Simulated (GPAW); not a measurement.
# Near-edge structure at the Mo L₃ edge of Mo on a W site in BW, part 3 of 3

Aim: near-edge spectra at the defect, next to it and farther off in Mo on a W site in BW.

GPAW 26.7.0; X-ray absorption from dipole matrix elements to empty bands, plane-wave PAW LDA.

So far. Step 5 (Spectrum with XCH, Mo atom 1): Main maxima below 27 eV (height): 1.2 eV (3.44), 4.6 eV (1.48) and 22.6 eV (0.58). At an L edge the dipole rule selects empty d (and weakly s) states on the absorber, and the strong line at the onset measures the empty part of its d band.

## (7) Spectrum with XCH, B atom 26

The holes are 7.0 Å apart. The excited electron is kept in the cell, where it fills the lowest empty states and screens the hole. After the field has converged, empty bands are computed with the density fixed and the dipole matrix elements are summed.

The absorber has 2 B at 1.86 Å (bent, 112°; 2.3 Å from the defect atom).

File xas.py:

```python
import numpy as np
from ase import Atoms
from ase.parallel import parprint, paropen
from gpaw import GPAW, PW, FermiDirac, Mixer, MixerDif, setup_paths
from gpaw.test import gen
setup_paths.insert(0, '.')
gen('B', name='fch1s', xcname='LDA', corehole=(1, 0, 1), write_xml=True)
from gpaw.mpi import world
world.barrier()

atoms = Atoms('MoW13B14',
    cell=[[-6.32362424, 0, 3.0951265],
     [-4.74271818, 4.24111568, -3.0951265],
     [-4.74271818, -4.24111568, -3.0951265]],
    scaled_positions=[[0.9642857, 0.2131297, 0.501156],
     [0.2496114, 0.3551176, 0.6449013],
     [0.5362498, 0.4975054, 0.7872849],
     [0.1069116, 0.7838168, 0.0735344],
     [0.8216598, 0.6407514, 0.9304689],
     [0.3923216, 0.9270008, 0.2167803],
     [0.67896, 0.0693845, 0.3591682],
     [0.1786217, 0.3589353, 0.0696193],
     [0.4642857, 0.5018492, 0.2124365],
     [0.7499497, 0.6446664, 0.3553504],
     [0.3219552, 0.9300673, 0.6410087],
     [0.035586, 0.7872989, 0.4979505],
     [0.6066162, 0.073277, 0.7842184],
     [0.8929854, 0.2163352, 0.9269868],
     [0.9642857, 0.9181025, 0.7961832],
     [0.2500299, 0.0612459, 0.9386394],
     [0.535714, 0.2041315, 0.0817232],
     [0.1069847, 0.4897891, 0.3675423],
     [0.8215867, 0.3467434, 0.2244966],
     [0.3928574, 0.6325625, 0.5101542],
     [0.6785415, 0.7756463, 0.6530398],
     [0.1784335, 0.6532131, 0.7755236],
     [0.4642857, 0.7960246, 0.9182612],
     [0.7501379, 0.9387621, 0.0610727],
     [0.3215967, 0.2245057, 0.3466306],
     [0.035733, 0.0818879, 0.2037087],
     [0.6069748, 0.3676551, 0.48978],
     [0.8928384, 0.510577, 0.6323979]],
    pbc=True)
atoms.calc = calc = GPAW(legacy_gpaw=True, mode=PW(400), xc='LDA', setups={25: 'fch1s'},
    kpts={'size': (4, 4, 4), 'gamma': True}, occupations=FermiDirac(0.1),
    charge=-1, mixer=Mixer(0.1, 5, 50), maxiter=150,
    convergence={'density': 0.0001}, txt='scf.txt')
energy = atoms.get_potential_energy() + calc.get_reference_energy()
ef = calc.get_fermi_level()
out = dict(energy=energy, fermi=ef, forces=atoms.get_forces().tolist())
parprint(f'all-electron energy {energy:.4f} eV, Fermi level {ef:.4f} eV')
ev = np.array([[calc.get_eigenvalues(k, s) for k in range(len(calc.get_ibz_k_points()))] for s in range(calc.get_number_of_spins())])
out['homo'], out['lumo'], out['counts'] = ev[ev < ef].max(), ev[ev > ef].min(), sorted(set((ev < ef).sum((0, 2)).tolist()))
out['filled'] = (ev[:, 0] < ef).sum(1).tolist()

from ase.units import Ha
from gpaw.xas import dipole_matrix_elements
nb = int(calc.get_number_of_electrons() / 2) + 207
top, nb = nb, nb + 8 + nb // 12
nscf = calc.fixed_density(kpts={'size': (5, 5, 5), 'gamma': True}, nbands=nb,
    convergence={'bands': top, 'eigenstates': 1e-5}, maxiter=60, txt='nscf.txt')
cell = atoms.cell.array
ops = [cell.T @ U.T @ np.linalg.inv(cell.T) for U in nscf.wfs.kd.symmetry.op_scc]
E = np.arange(-6, 28, 0.1)
fwhm = np.interp(E, [4, 25], [0.9, 3.5])
Y, X, zero, highest = 0, 0, 1e9, 1e9
for spin in range(nscf.get_number_of_spins()):
    wfs = nscf.wfs
    A = dipole_matrix_elements(wfs.setups[25])
    eps = np.zeros((wfs.kd.nibzkpts, nb))
    d = np.zeros((3, A.shape[1], wfs.kd.nibzkpts, nb), complex)
    for kpt in wfs.kpt_u:
        if kpt.s == spin and 25 in kpt.P_ani:
            eps[kpt.k] = kpt.eps_n * Ha
            d[:, :, kpt.k] = (kpt.weight * wfs.nspins / 2) ** 0.5 * np.inner(A, kpt.P_ani[25])
    world.sum(eps)
    world.sum(d)
    T = np.einsum('amkn,bmkn->abkn', d, d.conj()).real
    T = sum(np.einsum('ai,ijkn,bj->abkn', R, T, R) for R in ops) / len(ops)
    empty = eps > ef
    zero, highest = min(zero, eps[empty].min()), min(highest, eps[:, top - 1].min())
    lines = [(eps, T, empty)] if spin == 0 else lines + [(eps, T, empty)]
for eps, T, empty in lines:
    f = np.einsum('aakn->akn', T).reshape(3, -1)
    x = eps.ravel() - zero
    w = np.interp(x, E, fwhm) / 2.35482
    g = np.exp(-0.5 * ((E[:, None] - x) / w) ** 2) / (w * (2 * np.pi) ** 0.5)
    Y = Y + (f * empty.ravel()) @ g.T
    X = X + (f * ~empty.ravel()) @ g.T
out.update(E=E.round(2).tolist(), xas=Y.tolist(), xes=X.tolist(), zero=zero, valid=highest - zero, nk=len(eps), nb=nb)
for i in range(0, len(E), 10):
    parprint(f'{E[i]:7.2f}', *(f'{v:10.3e}' for v in Y[:, i]))
import json
with paropen('out.json', 'w') as f:
    json.dump(out, f)
```

Started as:

```console
$ OMP_NUM_THREADS=1 mpirun -n 4 gpaw python xas.py
```

Numbers of over 12 decimals in the logs are rounded to 6 here.

Output:

```text
Input parameters:
  charge: -1
  convergence: {density: 0.0001}
  kpts: {gamma: True,
         size: (4, 4, 4)}
  maxiter: 150
  mixer: {backend: pulay,
          beta: 0.1,
          method: separate,
          nmaxold: 5,
          weight: 50}
  mode: {ecut: 400.0,
         name: pw}
  occupations: {fixmagmom: False,
                name: fermi-dirac,
                width: 0.1}
  setups: {25: fch1s}

Initialize ...

[...]
*p    :     0.346334
*d    :     0.000000
--------------------------------

Diagonalizing with gridspacing h=0.050

state   all-electron     PAW
-------------------------------
2s:      -0.864526    -0.865247
2p:      -0.653666    -0.654690
*d:                   -0.075592
*f:                   -0.015154
-------------------------------
all-electron energy -5820108.6550 eV, Fermi level 15.0045 eV
[...]
26.00  2.820e-04  2.403e-04  2.339e-04
  27.00  2.948e-04  2.277e-04  2.248e-04
[key lines of the parts left out:]
Converged after 17 iterations.
Dipole moment: (1.266071, -0.090427, -0.333467) |e|*Ang
Free energy:   -307.913431
Fermi level: 15.00447
```

The job ended after 28 min (4 MPI ranks of Arm Neoverse V2, shared host; peak memory 1.5 GiB; 1.8 h of CPU time).

The B K spectrum, B atom 26, excited-electron core hole (neutral cell) (energy from the lowest empty level; intensity scaled to a mean of 1 over the first 20 eV):

```
E (eV)  isotropic  ε ∥ x  ε ∥ y  ε ∥ z
  -2.0       0.00   0.00   0.00   0.00
  -1.5       0.00   0.00   0.00   0.00
  -1.0       0.00   0.00   0.00   0.00
  -0.5       0.07   0.08   0.05   0.08
   0.0       0.36   0.42   0.29   0.37
   0.5       0.67   0.81   0.59   0.62
   1.0       0.90   1.01   0.81   0.87
   1.5       1.22   1.11   1.20   1.35
   2.0       1.39   1.07   1.50   1.61
   2.5       1.24   0.87   1.50   1.35
   3.0       1.24   0.90   1.72   1.09
   3.5       1.64   1.68   2.25   0.98
   4.0       2.14   2.59   2.80   1.02
   4.5       2.13   2.67   2.62   1.12
   5.0       1.89   2.37   2.00   1.31
   5.5       1.64   2.03   1.46   1.43
   6.0       1.44   1.72   1.13   1.46
   6.5       1.38   1.47   1.15   1.51
   7.0       1.45   1.26   1.36   1.74
   7.5       1.52   1.03   1.50   2.02
   8.0       1.45   0.79   1.46   2.10
   8.5       1.33   0.61   1.39   1.99
   9.0       1.24   0.52   1.32   1.88
   9.5       1.14   0.48   1.19   1.74
  10.0       0.99   0.50   0.96   1.51
  10.5       0.86   0.59   0.75   1.24
  11.0       0.79   0.72   0.62   1.04
  11.5       0.76   0.83   0.57   0.89
  12.0       0.74   0.87   0.55   0.79
  12.5       0.71   0.86   0.54   0.72
  13.0       0.68   0.84   0.52   0.68
  13.5       0.66   0.81   0.50   0.66
  14.0       0.64   0.79   0.49   0.64
  14.5       0.63   0.78   0.47   0.62
  15.0       0.62   0.78   0.46   0.61
  15.5       0.61   0.78   0.44   0.60
  16.0       0.60   0.75   0.44   0.60
  16.5       0.57   0.67   0.45   0.58
  17.0       0.52   0.56   0.47   0.53
  17.5       0.46   0.45   0.49   0.46
  18.0       0.42   0.36   0.51   0.39
  18.5       0.39   0.31   0.54   0.34
  19.0       0.39   0.30   0.55   0.31
  19.5       0.40   0.32   0.57   0.32
  20.0       0.42   0.36   0.57   0.34
  20.5       0.45   0.40   0.58   0.38
  21.0       0.48   0.43   0.58   0.42
  21.5       0.49   0.45   0.59   0.44
  22.0       0.50   0.45   0.60   0.45
  22.5       0.50   0.45   0.60   0.45
  23.0       0.50   0.46   0.59   0.45
  23.5       0.49   0.46   0.58   0.44
  24.0       0.48   0.47   0.55   0.43
  24.5       0.48   0.48   0.53   0.43
  25.0       0.48   0.50   0.50   0.44
  25.5       0.48   0.52   0.48   0.44
  26.0       0.48   0.54   0.46   0.44
  26.5       0.48   0.55   0.44   0.44
  27.0       0.47   0.56   0.43   0.43
  27.5       0.47   0.56   0.43   0.41
```

Main maxima below 24 eV (height): 2.0 eV (1.39), 4.2 eV (2.20), 7.5 eV (1.52) and 22.3 eV (0.50). A K edge sees empty p states on the absorber.

The total-energy difference is 191.88 eV. One term is added: -5.56 eV, since the hole is spin-paired here and a spin-polarised one costs that much less in the free atom (computed apart). The photon energy is then 186.32 eV. The functional leaves an error in such absolute values: in the free atom LDA prices this hole 2.2 eV below PBE (computed apart), and PBE is itself good to a few eV.

## (8) Spectrum with XCH, B atom 20

The holes are 7.0 Å apart. The excited electron is kept in the cell, where it fills the lowest empty states and screens the hole. After the field has converged, empty bands are computed with the density fixed and the dipole matrix elements are summed.

The absorber has 2 B at 1.86 Å (bent, 112°; 3.9 Å from the defect atom).

xas.py: that of step 7 with these lines changed.

```diff
@@ -43,3 +43,3 @@
     pbc=True)
-atoms.calc = calc = GPAW(legacy_gpaw=True, mode=PW(400), xc='LDA', setups={25: 'fch1s'},
+atoms.calc = calc = GPAW(legacy_gpaw=True, mode=PW(400), xc='LDA', setups={19: 'fch1s'},
     kpts={'size': (4, 4, 4), 'gamma': True}, occupations=FermiDirac(0.1),
@@ -68,3 +68,3 @@
     wfs = nscf.wfs
-    A = dipole_matrix_elements(wfs.setups[25])
+    A = dipole_matrix_elements(wfs.setups[19])
     eps = np.zeros((wfs.kd.nibzkpts, nb))
@@ -72,5 +72,5 @@
     for kpt in wfs.kpt_u:
-        if kpt.s == spin and 25 in kpt.P_ani:
+        if kpt.s == spin and 19 in kpt.P_ani:
             eps[kpt.k] = kpt.eps_n * Ha
-            d[:, :, kpt.k] = (kpt.weight * wfs.nspins / 2) ** 0.5 * np.inner(A, kpt.P_ani[25])
+            d[:, :, kpt.k] = (kpt.weight * wfs.nspins / 2) ** 0.5 * np.inner(A, kpt.P_ani[19])
     world.sum(eps)
```

Output:

```text
Input parameters:
  charge: -1
  convergence: {density: 0.0001}
  kpts: {gamma: True,
         size: (4, 4, 4)}
  maxiter: 150
  mixer: {backend: pulay,
          beta: 0.1,
          method: separate,
          nmaxold: 5,
          weight: 50}
  mode: {ecut: 400.0,
         name: pw}
  occupations: {fixmagmom: False,
                name: fermi-dirac,
                width: 0.1}
  setups: {19: fch1s}

Initialize ...

[...]
*p    :     0.346334
*d    :     0.000000
--------------------------------

Diagonalizing with gridspacing h=0.050

state   all-electron     PAW
-------------------------------
2s:      -0.864526    -0.865247
2p:      -0.653666    -0.654690
*d:                   -0.075592
*f:                   -0.015154
-------------------------------
all-electron energy -5820108.6261 eV, Fermi level 15.0049 eV
[...]
26.00  2.726e-04  2.333e-04  2.255e-04
  27.00  2.845e-04  2.224e-04  2.183e-04
[key lines of the parts left out:]
Converged after 18 iterations.
Dipole moment: (-0.420649, 0.111531, 0.005912) |e|*Ang
Free energy:   -307.884518
Fermi level: 15.00488
```

It took 28 min on 4 MPI ranks; peak memory 1.5 GiB; 1.9 h of CPU time.

The B K spectrum, B atom 20, excited-electron core hole (neutral cell) (energy from the lowest empty level; intensity scaled to a mean of 1 over the first 20 eV):

```
E (eV)  isotropic  ε ∥ x  ε ∥ y  ε ∥ z
  -2.0       0.00   0.00   0.00   0.00
  -1.5       0.00   0.00   0.00   0.00
  -1.0       0.00   0.00   0.00   0.00
  -0.5       0.07   0.08   0.05   0.07
   0.0       0.35   0.42   0.28   0.36
   0.5       0.65   0.79   0.58   0.59
   1.0       0.86   1.00   0.78   0.81
   1.5       1.19   1.12   1.17   1.28
   2.0       1.40   1.06   1.53   1.60
   2.5       1.26   0.85   1.58   1.36
   3.0       1.23   0.86   1.75   1.07
   3.5       1.59   1.59   2.22   0.95
   4.0       2.12   2.53   2.80   1.04
   4.5       2.16   2.66   2.67   1.15
   5.0       1.89   2.32   2.01   1.32
   5.5       1.61   1.98   1.43   1.41
   6.0       1.42   1.74   1.12   1.40
   6.5       1.40   1.57   1.15   1.46
   7.0       1.49   1.37   1.36   1.74
   7.5       1.56   1.10   1.50   2.07
   8.0       1.49   0.83   1.47   2.17
   8.5       1.37   0.65   1.39   2.07
   9.0       1.26   0.55   1.31   1.94
   9.5       1.15   0.51   1.17   1.78
  10.0       1.00   0.53   0.94   1.53
  10.5       0.87   0.62   0.73   1.25
  11.0       0.80   0.75   0.61   1.04
  11.5       0.76   0.85   0.56   0.88
  12.0       0.73   0.88   0.54   0.78
  12.5       0.69   0.86   0.52   0.71
  13.0       0.66   0.82   0.49   0.67
  13.5       0.64   0.78   0.48   0.64
  14.0       0.62   0.76   0.48   0.62
  14.5       0.61   0.75   0.47   0.61
  15.0       0.60   0.76   0.45   0.60
  15.5       0.60   0.76   0.44   0.60
  16.0       0.59   0.74   0.44   0.60
  16.5       0.57   0.67   0.45   0.58
  17.0       0.52   0.56   0.48   0.53
  17.5       0.47   0.45   0.50   0.47
  18.0       0.43   0.36   0.53   0.40
  18.5       0.40   0.31   0.55   0.34
  19.0       0.39   0.30   0.56   0.32
  19.5       0.40   0.32   0.57   0.32
  20.0       0.42   0.35   0.57   0.35
  20.5       0.45   0.39   0.58   0.38
  21.0       0.47   0.42   0.58   0.41
  21.5       0.49   0.44   0.59   0.43
  22.0       0.49   0.45   0.59   0.44
  22.5       0.49   0.45   0.59   0.43
  23.0       0.49   0.45   0.58   0.42
  23.5       0.48   0.45   0.57   0.41
  24.0       0.47   0.46   0.54   0.41
  24.5       0.46   0.47   0.52   0.41
  25.0       0.46   0.48   0.49   0.42
  25.5       0.46   0.50   0.46   0.42
  26.0       0.46   0.52   0.44   0.43
  26.5       0.46   0.53   0.43   0.42
  27.0       0.46   0.54   0.42   0.41
  27.5       0.45   0.54   0.42   0.40
```

Main maxima below 24 eV (height): 2.0 eV (1.40), 4.3 eV (2.22), 7.5 eV (1.56) and 22.2 eV (0.49). 

The total-energy difference is 191.91 eV. With the free-atom term of -5.56 eV for this edge, the photon energy is 186.35 eV.

## (9) Site by site

```
atom                                            surroundings  onset shift (eV)  energy of the highest intensity below 24 eV
  26  2 B at 1.86 Å (bent, 112°; 2.3 Å from the defect atom)             +0.00                                          4.2
  20  2 B at 1.86 Å (bent, 112°; 3.9 Å from the defect atom)             +0.03                                          4.3
```

On one energy scale, from the first site's zero:

```
E (eV)  atom 26  atom 20
  -2.0     0.00     0.00
  -1.0     0.00     0.00
   0.0     0.36     0.33
   1.0     0.90     0.85
   2.0     1.39     1.39
   3.0     1.24     1.22
   4.0     2.14     2.10
   5.0     1.89     1.90
   6.0     1.44     1.43
   7.0     1.45     1.48
   8.0     1.45     1.50
   9.0     1.24     1.27
  10.0     0.99     1.01
  11.0     0.79     0.80
  12.0     0.74     0.73
  13.0     0.68     0.66
  14.0     0.64     0.62
  15.0     0.62     0.60
  16.0     0.60     0.59
  17.0     0.52     0.53
  18.0     0.42     0.43
  19.0     0.39     0.39
  20.0     0.42     0.42
  21.0     0.48     0.47
  22.0     0.50     0.49
  23.0     0.50     0.49
  24.0     0.48     0.47
  25.0     0.48     0.46
  26.0     0.48     0.46
  27.0     0.47     0.46
```

## (10) Summary of results

```json
{"absorber and edge": "Mo L₃, atom 1 of the ground-state input (counted from 1)", "surroundings": "4 B at 2.32 Å, 2 B at 2.35 Å and 1 B at 2.50 Å (7-fold; the defect atom itself)", "highest intensity below 24 eV": "1.2 eV above the zero, height 3.44"}
```

The Mo L₃ edge of atom 1, with 4 B at 2.32 Å, 2 B at 2.35 Å and 1 B at 2.50 Å (7-fold; the defect atom itself), has its highest intensity of the first 24 eV at 1.2 eV above the zero, 3.4 times the mean level of the first 20 eV (Gaussian full width 1.78 eV up to 4 eV, rising linearly to 3.5 eV at 25 eV). The B K spectra of the 2 sites differ in shape by up to 2 % r.m.s. after the best shift, and their zeros spread over 0.03 eV. At the Mo L₃ edge of atom 1 polarisation matters most near 4.6 eV, where the curves differ by 0.4 on this scale. Only the L₃ part is meant: spin–orbit coupling of the core level isn't computed and the L₂ copy isn't added. The script folds with a Gaussian, whereas the core hole's own line is a Lorentzian, so the onset is too steep and the first peak too high. In so small a cell the defects form an ordered array, and no site is far from one.

[Banner, clock and machine lines of the logs are left out without a mark of their own.]

[Logs are printed without paths, hosts, clocks, repeated set-up lines and the standing remarks that a program may print on its own settings, such as how far it seeks lower states.]

[Hosts, paths, dates, database ids (printed as entryN), source tags and the programs' standing remarks are cut or masked in the printed files.]

[Lists of maxima count a maximum above −3 eV only where it reaches 4 % of the highest in the window and stands out from its surroundings by 2 % of it (1.5 % where it reaches 55 %); shoulders and weaker maxima are passed over, and of the rest the first, up to two pre-edge ones and the few strongest are named.]
